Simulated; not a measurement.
**InP: what the settings do to the optical spectrum**

Aim: to see which settings the spectrum of InP depends on, and what each costs. The cell comes from an older database entry, whose edges can differ from later determinations, mostly by under a per cent.

Main program and level: unnamed code; DFT, PBE, plane-wave PAW, default files, scalar-relativistic, independent-particle optical response without local fields.

The database entry behind the starting cell differs from later determinations by our own check (0.1 to 0.3 % short, probably kX units), so it need not match the best structure at ambient conditions.

In doubt: masses and optical values from hybrid runs of this build are listed as unsure, which bears on optical spectra.

### 1. Starting point

Symmetry: F-43m, No. 216, cubic system. Conventional cell: a = 5.861 Å, b = 5.861 Å, c = 5.861 Å, α = 90.00°, β = 90.00°, γ = 90.00°. Nearest to In lie 4 P at 2.54 Å. Nearest to P lie 4 In at 2.54 Å. Farther neighbours are not listed.

Structure file:

```cif
data_structure
_symmetry_space_group_name_H-M 'P 1'
_symmetry_Int_Tables_number 1
_cell_length_a 4.1444
_cell_length_b 4.1444
_cell_length_c 4.1444
_cell_angle_alpha 60.000
_cell_angle_beta 60.000
_cell_angle_gamma 60.000
_cell_volume 50.33
loop_
_atom_site_label
_atom_site_type_symbol
_atom_site_fract_x
_atom_site_fract_y
_atom_site_fract_z
_atom_site_occupancy
In1 In 0.00000 0.00000 0.00000 1
P2 P 0.75000 0.75000 0.75000 1
```

### 2. Spectrum

With the density converged, the vertical transitions are summed over the zone.

input.yaml reads:

```yaml
crystal:
  lattice:
    - [0.0, 2.9305, 2.9305]
    - [2.9305, 0.0, 2.9305]
    - [2.9305, 2.9305, 0.0]
  atoms:
    - { symbol: In, position: [0.0, 0.0, 0.0] }
    - { symbol: P, position: [0.75, 0.75, 0.75] }
kpoints:
  mp_grid: { grid: [7, 7, 7] }
scf:
  occupations: { method: fixed }
hamiltonian:
  xc: pbe
  pseudopotentials: { kind: paw }
output:
  optics:
    e_range: [0, 20]
    de: 0.05
    sigma: 0.1
    nscf_kmesh: { grid: [8, 8, 8] }
    bands: { spectra_wanted_up_to: 20 }
```

Launch:

```console
dft run input.yaml --threads 4 --pin off --max-ram 8192MiB --backend cpu --events-out ev --progress --plain --runs-dir out
```

Numbers of over 12 decimals in the logs are rounded to 6 here.

The program printed:

```text
[...]
Crystal: 2 atoms, lattice volume = 50.333 Å³
Basis set: ecut = 420 eV, 941 PW (Γ)
Bands: 13, of which v1, the nominal top of the filled ones, is band 9 counted from 1 (8 counted from 0)
[...]
Space group: F-43m (ITA 216), of the structure as read, at distance tolerance 3.7e-5 Å
k-points: 20 of 343 (time reversal used)
[...]
preconditioner: auto → none  [insulator: Δε(μ)=0.702 eV  Ē_g=14.743 eV  n_scr=14 (ndim 8)  ℏωp=22.2 eV  f_vac=0.021  ε∞_Penn≈3.3]
[...]
SCF 1 converged in 8 iterations: F = -6353.978111 eV  dr2 = 9.78e-12
[...]
SCF converged after 8 iterations
Free energy (F): -6353.978111 eV
[...]
Fermi energy:    6.998129 eV
[...]
(head of the table of spectra)
# eps_inf(xx yy zz) = 11.395125 11.395125 11.395125
# eps_inf_bands = all
# eps_inf_summed_bands(xx yy zz) = 11.325031 11.325031 11.325031
# eps_inf_completed(xx yy zz) = 11.395125 11.395125 11.395125
# k_sum = mesh_cells
# eps2_relative_error = 0.0030
# eps_inf_relative_error = 0.0037
# f_sum_n_eff(xx yy zz) = 12.805332 12.805332 12.805332 of n_electrons = 18.000000
# f_sum_n_eff_momentum_only(xx yy zz) = 9.854239 9.854239 9.854239
# n_bands = 35
# n_bands_set_by = photon_energy
# valid_up_to_ev = 30.595000
# evaluated_top_ev = 47.900000
# all_electron_strengths = true
# band_completion = completed
# lanczos_steps = 7
# wanted_up_to_ev = 20.000000
# change_inside_cells = 0.0014 (estimated)
```

The job ended after 6.1 s (4 threads of Arm Neoverse V1, shared host; peak memory 0.55 GiB).

Numbers from this step:

* electronic dielectric constant ε∞, mean over x, y and z (by symmetry where fewer were run): 11.40
* absorption onset, first axis (α over 10⁴ cm⁻¹, or the direct gap if that lies higher): 0.8228 eV
* main peak of Im epsilon, first axis: 4.297 eV
* centre of weight of the strongest loss peak in the window: 14.12 eV
* photocurrent from vertical transitions in a film 500 nm thick on a perfect mirror (two passes), AM1.5G, no front reflection, all carriers collected: 54.07 mA/cm²
* least direct gap on the mesh: 0.7148 eV
* bands summed: 35
* spectra valid up to: 30.59 eV
* program's estimate of the k-sum error in Im epsilon: 0.3 %
* electrons in the f-sum: 12.81

The Im ε, any direction has structure finer than the step of the table below, so its rows give means over 1 eV, whole bins alone (the curve runs from 0 to 20 eV). Peaks (eV: height): 2.5: 12.6, 4.3: 32.4, 5.6: 12.7.

Table of Im ε, any direction by photon energy; means over each step:

photon energy (eV), Im ε, any direction and a bar:
```
        1        1.1 ##
        2        4.2 #######
        3       10.2 #################
        4       17.9 ##############################
        5       11.7 ####################
        6        8.5 ##############
        7        3.9 ######
        8        2.5 ####
        9        1.5 ##
       10        1.1 ##
       11        0.7 #
       12        0.5 #
       13        0.4 
       14        0.2 
       15        0.2 
       16        0.2 
       17        0.3 
       18        0.3 
       19        0.4
```

### 3. Base functional on a coarse mesh, 7×7×7

A hybrid is affordable only on a coarse mesh and without interpolation, so the base functional is run as a yardstick in that way too.

input.yaml, the sections that differ from step 2:

```yaml
kpoints:
  mp_grid: { grid: [5, 5, 5] }
scf:
  occupations: { method: fixed }
  n_extra_bands: 12
output:
  optics:
    e_range: [0, 12]
    de: 0.05
    sigma: 0.2
    nscf_kmesh: { grid: [7, 7, 7] }
    kdotp_interpolation: "off"
    bands: scf
# crystal, hamiltonian: as in step 2
```

The program printed:

```text
[...]
Crystal: 2 atoms, lattice volume = 50.333 Å³
Basis set: ecut = 420 eV, 941 PW (Γ)
Bands: 21, of which v1, the nominal top of the filled ones, is band 9 counted from 1 (8 counted from 0)
[...]
k-points: 10 of 125 (time reversal used)
[...]
SCF 1 converged in 8 iterations: F = -6353.947575 eV  dr2 = 9.88e-12
[...]
SCF converged after 8 iterations
Free energy (F): -6353.947575 eV
[...]
Fermi energy:    7.012726 eV
[...]
(head of the table of spectra)
# eps_inf(xx yy zz) = 17.413385 17.413385 17.413385
# eps_inf_bands = summed_by_request
# eps_inf_summed_bands(xx yy zz) = 17.413385 17.413385 17.413385
# k_sum = mesh_points (output.optics.kdotp_interpolation: off)
# eps_inf_relative_error = 0.4958
# f_sum_n_eff(xx yy zz) = 9.560724 9.560724 9.560724 of n_electrons = 18.000000
# f_sum_n_eff_momentum_only(xx yy zz) = 8.644734 8.644734 8.644734
# n_bands = 21
# valid_up_to_ev = 16.444667
# evaluated_top_ev = 36.850000
# all_electron_strengths = true
```

Wall time 1.5 s (4 threads); peak memory 0.29 GiB; 4.5 s of CPU time.

This step gave:

```
electronic dielectric constant ε∞, mean over x, y and z (by symmetry where fewer were run) : 17.41
least direct gap on the mesh                                                               : 0.7102 eV
bands summed                                                                               : 21
spectra valid up to                                                                        : 16.44 eV
electrons in the f-sum                                                                     : 9.561
```

The sum runs over mesh points 0.27 Å⁻¹ apart with no interpolation, so peaks are partly noise of the mesh and static values carry its error.

The runs together. Im ε against photon energy; read off at these points:

| photon energy (eV) | base run | base functional on a coarse mesh, 7×7×7 |
| --- | --- | --- |
| 0.00 | 0 | 0 |
| 0.50 | 5.8e-4 | 5.71 |
| 1.00 | 1.36 | 2.11 |
| 1.50 | 2.01 | 0.0485 |
| 2.00 | 3.16 | 11.4 |
| 2.50 | 11.9 | 17.3 |
| 3.00 | 9.95 | 4.19 |
| 3.50 | 8.49 | 11.8 |
| 4.00 | 17.9 | 18.6 |
| 4.25 | 30.8 | 24.9 |
| 4.30 | 32.4 | 23.7 |
| 4.50 | 18.6 | 12.2 |
| 5.00 | 10.7 | 7.81 |
| 5.50 | 10.5 | 11.1 |
| 5.60 | 12.7 | 14.6 |
| 6.00 | 8.04 | 10.9 |
| 6.50 | 5.22 | 5.26 |
| 7.00 | 3.73 | 3.84 |
| 7.50 | 3.01 | 2.26 |
| 8.00 | 2.23 | 2.36 |
| 8.50 | 2.02 | 1.54 |
| 9.00 | 1.35 | 2.66 |
| 9.50 | 1.40 | 1.12 |
| 10.00 | 1.14 | 0.852 |
| 10.50 | 0.830 | 0.714 |
| 11.00 | 0.603 | 0.907 |
| 11.50 | 0.556 | 0.410 |
| 12.00 | 0.461 | 0.385 |
| 12.50 | 0.448 | - |
| 13.00 | 0.427 | - |
| 13.50 | 0.268 | - |
| 14.00 | 0.212 | - |
| 14.50 | 0.217 | - |
| 15.00 | 0.173 | - |
| 15.50 | 0.159 | - |
| 16.00 | 0.238 | - |
| 16.50 | 0.284 | - |
| 17.00 | 0.318 | - |
| 17.50 | 0.256 | - |
| 18.00 | 0.211 | - |
| 18.50 | 0.414 | - |
| 19.00 | 0.341 | - |
| 19.50 | 0.416 | - |
| 20.00 | 0.294 | - |

ε∞ goes from 11.4 to 17.4 and the least direct gap goes from 0.715 to 0.710 eV, in 25 % of the base run's time. The lines are 0.2 eV wide here and 0.1 eV there, which moves peaks by itself. This run lacks the estimate for the higher bands; the summed bands alone gave 11.3 in the other.

### 4. Hybrid HSE06

With a share of exact exchange the empty bands move up; the electron-hole attraction is still left out at this level.

This step: DFT, HSE06, plane-wave PAW, default files, scalar-relativistic, independent-particle optical response without local fields.

Changes to input.yaml since step 3:

```diff
@@ -14,3 +14,3 @@
 hamiltonian:
-  xc: pbe
+  xc: hse06
   pseudopotentials: { kind: paw }
@@ -22,3 +22,2 @@
     nscf_kmesh: { grid: [7, 7, 7] }
-    kdotp_interpolation: "off"
     bands: scf
```

The program printed:

```text
[...]
Crystal: 2 atoms, lattice volume = 50.333 Å³
Basis set: ecut = 420 eV, 941 PW (Γ)
Bands: 21, of which v1, the nominal top of the filled ones, is band 9 counted from 1 (8 counted from 0)
[...]
k-points: 10 of 125 (time reversal used)
[...]
SCF 3 converged in 7 iterations: F = -6358.482107 eV  dr2 = 7.39e-12
[...]
SCF 4 converged in 2 iterations: F = -6358.482107 eV  dr2 = 3.70e-12
[...]
Free energy (F): -6358.482107 eV
[...]
Fermi energy:    6.583663 eV
[...]
(head of the table of spectra)
# eps_inf(xx yy zz) = 9.128904 9.128904 9.128904
# eps_inf_bands = summed_by_request
# eps_inf_summed_bands(xx yy zz) = 9.128904 9.128904 9.128904
# k_sum = mesh_points (a hybrid's exchange is known at the k-points alone)
# f_sum_n_eff(xx yy zz) = 10.594690 10.594690 10.594690 of n_electrons = 18.000000
# f_sum_n_eff_momentum_only(xx yy zz) = 7.518990 7.518990 7.518990
# n_bands = 21
# valid_up_to_ev = 10.318853
# loss_band_truncation_warned_of = loss_summed_bands_xx loss_summed_bands_yy loss_summed_bands_zz
# evaluated_top_ev = 40.350000
# all_electron_strengths = true
```

It took 4.7 min on 4 threads; peak memory 0.97 GiB.

Read-outs, printed or worked out from the files:

| Property | Result |
| --- | --- |
| electronic dielectric constant ε∞, mean over x, y and z (by symmetry where fewer were run) | 9.129 |
| least direct gap on the mesh | 1.513 eV |
| spectra valid up to | 10.32 eV |
| electrons in the f-sum | 10.59 |

The sum runs over mesh points 0.27 Å⁻¹ apart with no interpolation, so peaks are partly noise of the mesh and static values carry its error.

The runs together. Im ε against photon energy; read off at these points:

| photon energy (eV) | yardstick | hybrid HSE06 |
| --- | --- | --- |
| 0.000 | 0 | 0 |
| 0.250 | 0.0865 | 0 |
| 0.500 | 5.71 | 0 |
| 0.700 | 17.2 | 0 |
| 0.750 | 16.6 | 0 |
| 1.000 | 2.11 | 0.00677 |
| 1.250 | 0.0118 | 0.865 |
| 1.500 | 0.0485 | 4.85 |
| 1.750 | 3.52 | 1.20 |
| 2.000 | 11.4 | 0.0130 |
| 2.250 | 10.5 | 0.0106 |
| 2.450 | 19.0 | 0.673 |
| 2.500 | 17.3 | 1.39 |
| 2.750 | 7.10 | 7.99 |
| 3.000 | 4.19 | 4.22 |
| 3.250 | 6.31 | 13.3 |
| 3.500 | 11.8 | 6.23 |
| 3.750 | 22.1 | 5.23 |
| 3.800 | 23.2 | 4.69 |
| 4.000 | 18.6 | 2.44 |
| 4.250 | 24.9 | 7.79 |
| 4.500 | 12.2 | 13.7 |
| 4.700 | 14.0 | 22.9 |
| 4.750 | 13.4 | 22.4 |
| 5.000 | 7.81 | 17.8 |
| 5.150 | 7.47 | 21.3 |
| 5.250 | 6.65 | 16.3 |
| 5.500 | 11.1 | 10.3 |
| 5.750 | 17.5 | 10.2 |
| 6.000 | 10.9 | 5.46 |
| 6.250 | 3.81 | 8.32 |
| 6.500 | 5.26 | 10.9 |
| 6.750 | 4.91 | 15.8 |
| 7.000 | 3.84 | 9.84 |
| 7.250 | 3.44 | 4.00 |
| 7.500 | 2.26 | 5.75 |
| 7.750 | 1.69 | 4.32 |
| 8.000 | 2.36 | 3.48 |
| 8.250 | 2.11 | 3.34 |
| 8.500 | 1.54 | 2.79 |
| 8.750 | 1.93 | 1.01 |
| 9.000 | 2.66 | 2.27 |
| 9.250 | 1.77 | 1.93 |
| 9.500 | 1.12 | 1.96 |
| 9.750 | 0.687 | 1.89 |
| 10.000 | 0.852 | 2.61 |
| 10.250 | 1.02 | 2.02 |
| 10.500 | 0.714 | - |
| 10.750 | 0.956 | - |
| 11.000 | 0.907 | - |
| 11.250 | 0.534 | - |
| 11.500 | 0.410 | - |
| 11.750 | 0.544 | - |
| 12.000 | 0.385 | - |

Against “base functional on a coarse mesh, 7×7×7”: ε∞ goes from 17.4 to 9.13 and the least direct gap goes from 0.710 to 1.51 eV, at 185 times that run's time.

### 5. Functional LDA

Another local or semilocal functional on the same cell shows how much of the result is the choice of functional.

This step: DFT, LDA, plane-wave PAW, default files, scalar-relativistic, independent-particle optical response without local fields.

input.yaml reads:

```yaml
crystal:
  lattice:
    - [0.0, 2.9305, 2.9305]
    - [2.9305, 0.0, 2.9305]
    - [2.9305, 2.9305, 0.0]
  atoms:
    - { symbol: In, position: [0.0, 0.0, 0.0] }
    - { symbol: P, position: [0.75, 0.75, 0.75] }
kpoints:
  mp_grid: { grid: [7, 7, 7] }
scf:
  occupations: { method: fixed }
hamiltonian:
  xc: lda
  pseudopotentials: { kind: paw }
output:
  optics:
    e_range: [0, 20]
    de: 0.05
    sigma: 0.1
    nscf_kmesh: { grid: [8, 8, 8] }
    bands: { spectra_wanted_up_to: 20 }
```

The program printed:

```text
[...]
Crystal: 2 atoms, lattice volume = 50.333 Å³
Basis set: ecut = 420 eV, 941 PW (Γ)
Bands: 13, of which v1, the nominal top of the filled ones, is band 9 counted from 1 (8 counted from 0)
[...]
k-points: 20 of 343 (time reversal used)
[...]
SCF 1 converged in 8 iterations: F = -6183.543716 eV  dr2 = 3.84e-12
[...]
SCF converged after 8 iterations
Free energy (F): -6183.543716 eV
[...]
Fermi energy:    6.744873 eV
[...]
(head of the table of spectra)
# eps_inf(xx yy zz) = 12.705746 12.705746 12.705746
# eps_inf_bands = all
# eps_inf_summed_bands(xx yy zz) = 12.635541 12.635541 12.635541
# eps_inf_completed(xx yy zz) = 12.705746 12.705746 12.705746
# k_sum = mesh_cells
# eps2_relative_error = 0.0032
# eps_inf_relative_error = 0.0037
# f_sum_n_eff(xx yy zz) = 12.852266 12.852266 12.852266 of n_electrons = 18.000000
# f_sum_n_eff_momentum_only(xx yy zz) = 9.882108 9.882108 9.882108
# n_bands = 35
# n_bands_set_by = photon_energy
# valid_up_to_ev = 30.410950
# evaluated_top_ev = 47.700000
# all_electron_strengths = true
# band_completion = completed
# lanczos_steps = 7
# wanted_up_to_ev = 20.000000
# change_inside_cells = 0.0014 (estimated)
```

Wall time 6.1 s (4 threads); peak memory 0.55 GiB.

Numbers from this step:

```
electronic dielectric constant ε∞, mean over x, y and z (by symmetry where fewer were run)                                                          : 12.71
absorption onset, first axis (α over 10⁴ cm⁻¹, or the direct gap if that lies higher)                                                               : 0.6232 eV
main peak of Im epsilon, first axis                                                                                                                 : 4.172 eV
centre of weight of the strongest loss peak in the window                                                                                           : 14.04 eV
photocurrent from vertical transitions in a film 500 nm thick on a perfect mirror (two passes), AM1.5G, no front reflection, all carriers collected : 61.24 mA/cm²
least direct gap on the mesh                                                                                                                        : 0.4806 eV
bands summed                                                                                                                                        : 35
spectra valid up to                                                                                                                                 : 30.41 eV
program's estimate of the k-sum error in Im epsilon                                                                                                 : 0.32 %
electrons in the f-sum                                                                                                                              : 12.85
```

The Im ε has structure finer than the step of the table below, so its rows give means over 0.5 eV, whole bins alone (the curve runs from 0 to 20 eV). Peaks (eV: height): base run 2.55: 12.6, 4.30: 32.4, 5.60: 12.7; functional LDA 2.40: 13.6, 4.15: 33.0, 5.50: 12.8.

The runs together. The Im ε by photon energy; means over each step:

| photon energy (eV) | base run | functional LDA |
| --- | --- | --- |
| 0.5 | 0.0668 | 0.629 |
| 1.0 | 1.27 | 1.86 |
| 1.5 | 2.01 | 2.58 |
| 2.0 | 3.29 | 5.25 |
| 2.5 | 10.1 | 12.4 |
| 3.0 | 10.0 | 9.74 |
| 3.5 | 8.61 | 9.15 |
| 4.0 | 17.9 | 24.2 |
| 4.5 | 21.3 | 17.2 |
| 5.0 | 11.0 | 10.0 |
| 5.5 | 10.6 | 10.8 |
| 6.0 | 8.17 | 7.40 |
| 6.5 | 5.27 | 4.88 |
| 7.0 | 3.76 | 3.53 |
| 7.5 | 2.99 | 2.81 |
| 8.0 | 2.39 | 2.33 |
| 8.5 | 2.06 | 1.92 |
| 9.0 | 1.44 | 1.36 |
| 9.5 | 1.36 | 1.29 |
| 10.0 | 1.13 | 1.07 |
| 10.5 | 0.823 | 0.763 |
| 11.0 | 0.620 | 0.604 |
| 11.5 | 0.559 | 0.537 |
| 12.0 | 0.467 | 0.468 |
| 12.5 | 0.450 | 0.437 |
| 13.0 | 0.406 | 0.393 |
| 13.5 | 0.271 | 0.261 |
| 14.0 | 0.217 | 0.223 |
| 14.5 | 0.215 | 0.210 |
| 15.0 | 0.175 | 0.171 |
| 15.5 | 0.166 | 0.181 |
| 16.0 | 0.235 | 0.266 |
| 16.5 | 0.298 | 0.343 |
| 17.0 | 0.322 | 0.295 |
| 17.5 | 0.250 | 0.236 |
| 18.0 | 0.222 | 0.263 |
| 18.5 | 0.389 | 0.394 |
| 19.0 | 0.357 | 0.373 |
| 19.5 | 0.397 | 0.391 |

ε∞ goes from 11.4 to 12.7, the least direct gap goes from 0.715 to 0.481 eV, the onset goes from 0.823 to 0.623 eV and the main peak goes from 4.30 to 4.17 eV, at about the same cost.

(Continued in part 2 of 2.)

[Logs are printed without paths, hosts, clocks, repeated set-up lines and the standing remarks that a program may print on its own settings, such as how far it seeks lower states.]

[Hosts, paths, dates, database ids (printed as entryN), source tags and the programs' standing remarks are cut or masked in the printed files.]
